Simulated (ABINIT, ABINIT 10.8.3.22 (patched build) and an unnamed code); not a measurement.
# MgO (Fm-3m): Bethe-Salpeter spectra with ABINIT

Wanted: excitons and ε₂ of MgO (Fm-3m), with cost.

Program: ABINIT 10.8.3.22 (patched build) and the unnamed code. Level of theory: PBE and many-body steps on it, plane waves. Results are calculated unless marked as measured.

Report form: the programs' logs are mostly left out.

### Step 1. Starting point

Symmetry: Fm-3m, No. 225, cubic system. Conventional cell: a = 4.194 Å, b = 4.194 Å, c = 4.194 Å, α = 90.00°, β = 90.00°, γ = 90.00°. Nearest to Mg lie 6 O at 2.10 Å. O has 6 Mg at 2.10 Å nearest. Farther neighbours and most contacts between anions are not listed.

Structure file:

```cif
data_structure
_symmetry_space_group_name_H-M 'Fm-3m'
_symmetry_Int_Tables_number 225
_cell_length_a 4.1940
_cell_length_b 4.1940
_cell_length_c 4.1940
_cell_angle_alpha 90.000
_cell_angle_beta 90.000
_cell_angle_gamma 90.000
_cell_volume 73.77
loop_
_atom_site_label
_atom_site_type_symbol
_atom_site_symmetry_multiplicity
_atom_site_Wyckoff_symbol
_atom_site_fract_x
_atom_site_fract_y
_atom_site_fract_z
_atom_site_occupancy
Mg1 Mg 4 a 0.00000 0.00000 0.00000 1
O1 O 4 b 0.50000 0.00000 0.00000 1
```

The cell and positions are those that the Materials Project relaxed with its own functionals (PBE, PBE+U or r2SCAN), kept fixed.

### Step 2. Empty states on the mesh, 4×4×4 mesh, 28 bands

This step: ABINIT 10.8.3.22 (patched build); DFT, PBE, plane waves, norm-conserving pseudopotentials.

The sums over transitions need many empty states on a uniform mesh; this step solves for them.

Contents of run.abi:

```
acell 3*1.0 Angstrom
rprim 
  -0.000000000000 2.097001392700 2.097001392700
  2.097001392700 -0.000000000000 2.097001392700
  2.097001392700 2.097001392700 -0.000000000000
ntypat 2
znucl 12 8
natom 2
typat 1 2
xred 
  0.000000000000 0.000000000000 0.000000000000
  0.500000000000 0.500000000000 0.500000000000
pp_dirpath "pseudos"
pseudos "Mg.upf, O.upf"
ecut 38
ngkpt 4 4 4
nshiftk 1
shiftk 0 0 0
kptopt 1
chksymbreak 0
iscf -2
irdden 1
istwfk *1
nband 28
nbdbuf 4
tolwfr 1e-09
nstep 60
prtvol 0
indata_prefix "in"
outdata_prefix "out"
tmpdata_prefix "tmp"
```

Run with:

```console
abinit run.abi > log
```

On 1 MPI rank of Arm Neoverse V2, shared host.

Numbers from this step:

```
gap                                                           : 4.895 eV
k of the valence top                                          : 0, 0, 0
k of the conduction bottom                                    : 0, 0, 0
least direct gap                                              : 4.895 eV
k points computed                                             : 8
lowest point of the top converged band, above the valence top : 43.27 eV
```

On this mesh the gap is 4.895 eV.

The density comes from a self-consistent run that is not shown.

### Step 3. Screening, 4×4×4 mesh, 24 bands, screening to 119.7 eV

The RPA dielectric matrix is built and inverted for each q.

This step: RPA screening on PBE, plane waves, norm-conserving pseudopotentials.

Changes to run.abi since step 2:

```diff
@@ -20,10 +20,11 @@
 chksymbreak 0
-iscf -2
-irdden 1
 istwfk *1
-nband 28
-nbdbuf 4
-tolwfr 1e-09
-nstep 60
-prtvol 0
+occopt 1
+irdwfk 1
+optdriver 3
+nband 24
+ecuteps 4.4
+inclvkb 2
+awtr 1
+symchi 1
 indata_prefix "in"
```

Run with:

```console
abinit run.abi > log
```

Hardware: 1 MPI rank.

Numbers from this step:

* ε∞ with local fields, on this mesh, along the program's q direction: 3.175
* the same without local fields: 3.372
* plasma frequency: 34.59 eV
* plane waves in the screening matrix: 59

Local fields lower ε∞ by 6 %. On a Γ-centred mesh this coarse the value itself is usually too large, while a short band sum pulls it down.

### Step 4. Self-energy, 4×4×4 mesh, 24 bands, screening to 119.7 eV

The self-energy is evaluated for the states that the input lists, and the levels follow from it, in one-shot runs by the linearised quasiparticle equation.

This step: G0W0 on PBE, plane waves, norm-conserving pseudopotentials.

Changes to run.abi since step 3:

```diff
@@ -23,8 +23,15 @@
 irdwfk 1
-optdriver 3
+optdriver 4
 nband 24
+gwcalctyp 0
+ecutsigx 38
+symsigma 1
+nkptgw 1
+kptgw 
+  0.0000000000 0.0000000000 0.0000000000
+bdgw 
+  6 12
 ecuteps 4.4
-inclvkb 2
-awtr 1
-symchi 1
+irdscr 1
+ppmodel 1
 indata_prefix "in"
```

Run with:

```console
abinit run.abi > log
```

This step gave:

- G0W0 gap on the points computed: 7.042 eV
- starting gap on the mesh: 4.895 eV
- k of the valence top: 0, 0, 0
- k of the conduction bottom: 0, 0, 0
- least direct G0W0 gap on the computed points: 7.042 eV

The gap on the mesh goes from 4.89 eV to 7.04 eV, a correction of +2.15 eV.

The gap opens by 2.147 eV; the next steps shift the empty bands rigidly by 2.147 eV.

### Step 5. Excitons

Light makes an electron and a hole together. The Bethe-Salpeter equation adds their screened attraction and their exchange, in a window of bands around the gap.

This step: Bethe-Salpeter equation on PBE with a scissors shift, plane waves, norm-conserving pseudopotentials.

Changes to run.abi since step 4:

```diff
@@ -23,15 +23,17 @@
 irdwfk 1
-optdriver 4
-nband 24
-gwcalctyp 0
-ecutsigx 38
-symsigma 1
-nkptgw 1
-kptgw 
-  0.0000000000 0.0000000000 0.0000000000
-bdgw 
-  6 12
-ecuteps 4.4
+optdriver 99
+bs_calctype 1
+mbpt_sciss 2.147 eV
+bs_loband 6
+nband 10
+bs_exchange_term 1
+bs_coulomb_term 11
+bs_coupling 0
+bs_algorithm 1
+bs_freq_mesh 0 13 0.1 eV
+zcut 0.15 eV
+ecuteps 4
+ecutwfn 19
+inclvkb 2
 irdscr 1
-ppmodel 1
 indata_prefix "in"
```

Run with:

```console
abinit run.abi > log
```

This step gave:

```
direct gap of the transition levels                            : 7.042 eV
transitions in the window                                      : 384
first strong exciton (over a fiftieth of the strongest listed) : 5.815 eV
lowest state                                                   : 5.815 eV
binding of the lowest state below the direct gap               : 1.227 eV
Coulomb term of one mesh cell                                  : 1.219 eV
```

The binding is 1.0 times the screened Coulomb term of one mesh cell (1.22 eV), so it is not shown settled.

The lowest state lies at 5.815 eV, 1.227 eV under the direct gap.

Lines within 3 meV are set at the lowest of them, and the highest group, which the list may cut short, is left out. Exciton lines, with heights relative to the strongest:

```tsv
position (eV)	lines merged	oscillator strength, relative
5.815	3	100
8.175	1	78
8.191	1	75
8.196	1	74
8.491	4	0.0
8.498	1	0.0
8.578	1	0.0
8.584	2	0.0
```

The ε₂ has structure finer than the step of the table below, so its rows give means over 0.5 eV, whole bins alone (the curve runs from 0 to 13 eV). Peaks (eV: height): BSE 5.80: 6.69, 8.20: 15.1, 9.60: 5.72, 11.10: 8.23; no electron-hole interaction 7.00: 3.52, 9.70: 8.62, 10.80: 5.27; Kohn-Sham, no shift 4.90: 3.79, 7.60: 8.69, 8.70: 5.33, 10.80: 12.3, 12.00: 3.95.

Mean over the three Cartesian directions of q; broadening 0.15 eV; transition window only. Limits: finite bands, cutoff and mesh; coarse k mesh; exciton not shown settled in the k mesh. ε₂ against photon energy; means over each step:

```tsv
photon energy (eV)	BSE	no electron-hole interaction	Kohn-Sham, no shift
0.5	0.00381	0.00180	0.00393
1.0	0.00784	0.00366	0.00815
1.5	0.0124	0.00564	0.0130
2.0	0.0178	0.00784	0.0192
2.5	0.0247	0.0104	0.0277
3.0	0.0341	0.0134	0.0412
3.5	0.0482	0.0172	0.0674
4.0	0.0726	0.0222	0.142
4.5	0.124	0.0292	0.736
5.0	0.291	0.0403	2.17
5.5	1.96	0.0608	0.343
6.0	3.30	0.112	0.197
6.5	0.510	0.379	0.271
7.0	0.402	2.29	0.792
7.5	0.918	0.572	5.23
8.0	7.32	0.207	1.81
8.5	4.53	0.233	2.98
9.0	1.06	0.516	3.41
9.5	3.52	3.80	0.925
10.0	1.66	3.28	2.22
10.5	0.983	1.93	6.23
11.0	4.98	4.23	7.32
11.5	5.50	1.25	2.70
12.0	3.06	1.33	2.98
12.5	1.48	4.90	1.11
```

### Step 6. Triplet (no exchange term)

Changes to run.abi since step 5:

```diff
@@ -28,3 +28,3 @@
 nband 10
-bs_exchange_term 1
+bs_exchange_term 0
 bs_coulomb_term 11
@@ -32,3 +32,3 @@
 bs_algorithm 1
-bs_freq_mesh 0 13 0.1 eV
+bs_freq_mesh 0 11 0.1 eV
 zcut 0.15 eV
```

Run with:

```console
abinit run.abi > log
```

The lowest triplet lies at 5.759 eV; without spin-orbit coupling triplets are dark, so no spectrum is read.

### Step 7. Beyond Tamm-Dancoff

Changes to run.abi since step 6:

```diff
@@ -28,5 +28,5 @@
 nband 10
-bs_exchange_term 0
+bs_exchange_term 1
 bs_coulomb_term 11
-bs_coupling 0
+bs_coupling 1
 bs_algorithm 1
```

Run with:

```console
abinit run.abi > log
```

This step gave:

```
direct gap of the transition levels              : 7.042 eV
transitions in the window                        : 384
lowest state                                     : 5.81 eV
binding of the lowest state below the direct gap : 1.232 eV
Coulomb term of one mesh cell                    : 1.219 eV
```

The binding is 1.0 times the screened Coulomb term of one mesh cell (1.22 eV), so it is not shown settled.

The lowest state lies at 5.810 eV, 1.232 eV under the direct gap.

### Step 8. RPA with local fields (no direct term)

Changes to run.abi since step 7:

```diff
@@ -29,6 +29,6 @@
 bs_exchange_term 1
-bs_coulomb_term 11
-bs_coupling 1
-bs_algorithm 1
-bs_freq_mesh 0 11 0.1 eV
+bs_coulomb_term 0
+bs_coupling 0
+bs_algorithm 2
+bs_freq_mesh 0 13 0.1 eV
 zcut 0.15 eV
@@ -38,2 +38,4 @@
 irdscr 1
+bs_haydock_niter 300
+bs_haydock_tol -0.02 0
 indata_prefix "in"
```

Run with:

```console
abinit run.abi > log
```

Numbers from this step:

```
direct gap of the transition levels : 7.042 eV
transitions in the window           : 384
```

The ε₂ has structure finer than the step of the table below, so its rows give means over 0.25 eV, whole bins alone (the curve runs from 0 to 13 eV). Peaks (eV: height): BSE 7.100: 3.35, 9.800: 7.84, 11.100: 4.68; no electron-hole interaction 7.000: 3.52, 9.700: 8.62, 10.800: 5.27; Kohn-Sham, no shift 4.900: 3.79, 7.600: 8.69, 8.700: 5.33, 10.800: 12.3, 12.000: 3.95.

Mean over the three Cartesian directions of q; broadening 0.15 eV; transition window only. Limits: finite bands, cutoff and mesh; coarse k mesh. The ε₂ by photon energy; means over each step:

```tsv
photon energy (eV)	BSE	no electron-hole interaction	Kohn-Sham, no shift
0.25	8.5e-4	9.0e-4	0.00195
0.50	0.00171	0.00180	0.00390
0.75	0.00257	0.00271	0.00599
1.00	0.00347	0.00367	0.00812
1.25	0.00440	0.00460	0.0104
1.50	0.00533	0.00563	0.0130
1.75	0.00636	0.00672	0.0158
2.00	0.00743	0.00783	0.0191
2.25	0.00856	0.00905	0.0229
2.50	0.00981	0.0104	0.0276
2.75	0.0112	0.0118	0.0333
3.00	0.0126	0.0134	0.0408
3.25	0.0143	0.0152	0.0511
3.50	0.0161	0.0171	0.0663
3.75	0.0183	0.0194	0.0906
4.00	0.0207	0.0221	0.136
4.25	0.0236	0.0252	0.238
4.50	0.0272	0.0291	0.580
4.75	0.0315	0.0339	2.14
5.00	0.0371	0.0400	2.49
5.25	0.0446	0.0483	0.718
5.50	0.0552	0.0600	0.310
5.75	0.0713	0.0780	0.212
6.00	0.0984	0.109	0.192
6.25	0.151	0.169	0.209
6.50	0.286	0.329	0.263
6.75	0.805	0.974	0.385
7.00	2.59	2.89	0.700
7.25	1.66	1.58	1.89
7.50	0.481	0.476	6.28
7.75	0.246	0.256	4.53
8.00	0.186	0.200	1.49
8.25	0.178	0.197	1.23
8.50	0.200	0.228	2.87
8.75	0.256	0.303	4.67
9.00	0.384	0.479	3.67
9.25	0.722	0.985	1.47
9.50	2.15	3.34	0.848
9.75	6.08	6.90	0.934
10.00	3.28	2.69	1.89
10.25	1.25	1.21	4.55
10.50	1.39	1.59	5.60
10.75	3.48	4.07	10.0
11.00	4.31	4.39	7.44
11.25	3.42	2.71	2.75
11.50	1.26	1.07	2.87
11.75	0.816	0.824	2.52
12.00	1.01	1.15	3.44
12.25	2.32	2.95	2.01
12.50	4.27	5.00	0.982
12.75	5.36	6.94	1.01
```

### Step 9. Dielectric constant by perturbation theory

This step: unnamed code; DFT, PBE, linear response to an electric field, plane waves, PAW.

The response to a uniform field gives ε∞, a yardstick for the screening that GW builds on its mesh.

Contents of input.yaml:

```yaml
crystal:
  lattice:
    - [0.0, 2.0970013927, 2.0970013927]
    - [2.0970013927, 0.0, 2.0970013927]
    - [2.0970013927, 2.0970013927, 0.0]
  atoms:
    - { symbol: Mg, position: [0.0, 0.0, 0.0] }
    - { symbol: O, position: [0.5, 0.5, 0.5] }
kpoints:
  mp_grid: { grid: [8, 8, 8] }
hamiltonian:
  xc: pbe
scf:
  occupations: { method: fixed }
dielectric: {}
```

Run with:

```console
dft run input.yaml --threads 1 --pin off --max-ram 1382MiB --backend cpu --events-out ev --progress --plain --runs-dir out
```

Run time: 15 s. Hardware: 1 thread; peak memory 0.34 GiB.

The field response gives a mean ε∞ of 3.19, which the model screening below takes as its input.

### Step 10. Model screening

This step: ABINIT 10.8.3.22 (patched build); Bethe-Salpeter equation on PBE with a scissors shift, plane waves, norm-conserving pseudopotentials.

Changes to run.abi since step 8:

```diff
@@ -29,3 +29,3 @@
 bs_exchange_term 1
-bs_coulomb_term 0
+bs_coulomb_term 21
 bs_coupling 0
@@ -37,3 +37,4 @@
 inclvkb 2
-irdscr 1
+mdf_epsinf 3.19
+irdden 1
 bs_haydock_niter 300
```

Run with:

```console
abinit run.abi > log
```

Numbers from this step:

```yaml
direct_gap_of_the_transition_levels: 7.042 eV
transitions_in_the_window: 384
coulomb_term_of_one_mesh_cell: 1.213 eV
```

### Step 11. Empty states on the mesh, 6×6×6 mesh, 22 bands

This step: DFT, PBE, plane waves, norm-conserving pseudopotentials.

Contents of run.abi:

```
acell 3*1.0 Angstrom
rprim 
  -0.000000000000 2.097001392700 2.097001392700
  2.097001392700 -0.000000000000 2.097001392700
  2.097001392700 2.097001392700 -0.000000000000
ntypat 2
znucl 12 8
natom 2
typat 1 2
xred 
  0.000000000000 0.000000000000 0.000000000000
  0.500000000000 0.500000000000 0.500000000000
pp_dirpath "pseudos"
pseudos "Mg.upf, O.upf"
ecut 38
ngkpt 6 6 6
nshiftk 1
shiftk 0.11 0.21 0.31
kptopt 3
chksymbreak 0
iscf -2
irdden 1
istwfk *1
nband 22
nbdbuf 4
tolwfr 1e-09
nstep 60
prtvol 0
indata_prefix "in"
outdata_prefix "out"
tmpdata_prefix "tmp"
```

Run with:

```console
abinit run.abi > log
```

Hardware: 1 MPI rank.

Numbers from this step:

```
gap                                                           : 5.046 eV
k of the valence top                                          : 0.0183, 0.035, 0.0517
k of the conduction bottom                                    : 0.0183, 0.035, 0.0517
least direct gap                                              : 5.046 eV
k points computed                                             : 216
lowest point of the top converged band, above the valence top : 25.00 eV
```

On this mesh the gap is 5.046 eV.

### Step 12. Denser, shifted k mesh (6×6×6)

This step: Bethe-Salpeter equation on PBE with a scissors shift, plane waves, norm-conserving pseudopotentials.

Changes to run.abi since step 11:

```diff
@@ -20,10 +20,23 @@
 chksymbreak 0
-iscf -2
+istwfk *1
+occopt 1
+irdwfk 1
+optdriver 99
+bs_calctype 1
+mbpt_sciss 2.147 eV
+bs_loband 6
+nband 10
+bs_exchange_term 1
+bs_coulomb_term 21
+bs_coupling 0
+bs_algorithm 2
+bs_freq_mesh 0 13 0.1 eV
+zcut 0.15 eV
+ecuteps 3
+ecutwfn 19
+inclvkb 2
+mdf_epsinf 3.19
 irdden 1
-istwfk *1
-nband 22
-nbdbuf 4
-tolwfr 1e-09
-nstep 60
-prtvol 0
+bs_haydock_niter 300
+bs_haydock_tol -0.02 0
 indata_prefix "in"
```

Run with:

```console
abinit run.abi > log
```

This step gave:

```yaml
direct_gap_of_the_transition_levels: 7.193 eV
transitions_in_the_window: 1296
coulomb_term_of_one_mesh_cell: 0.8088 eV
```

(Continued in part 2 of 2.)

[Paths, hosts, dates, memory and timing lines, banners, echoed tables and standing remarks are left out of the program output.]

[Logs are printed without paths, hosts, clocks, repeated set-up lines and the standing remarks that a program may print on its own settings, such as how far it seeks lower states.]

[Runs of the session that timed out or met a known fault of the program may be left out.]

[Hosts, paths, dates, database ids (printed as entryN), source tags and the programs' standing remarks are cut or masked in the printed files.]

[G0W0 gaps are taken among the corrected bands and points alone; a level outside them can change the order at an edge.]

[Where the unnamed code stands beside ABINIT at settings called matched, ABINIT's density can come from a denser mesh and the files from another edition; pairs whose starting gaps differed by over 0.03 eV were left out, so agreement reads better than it is.]
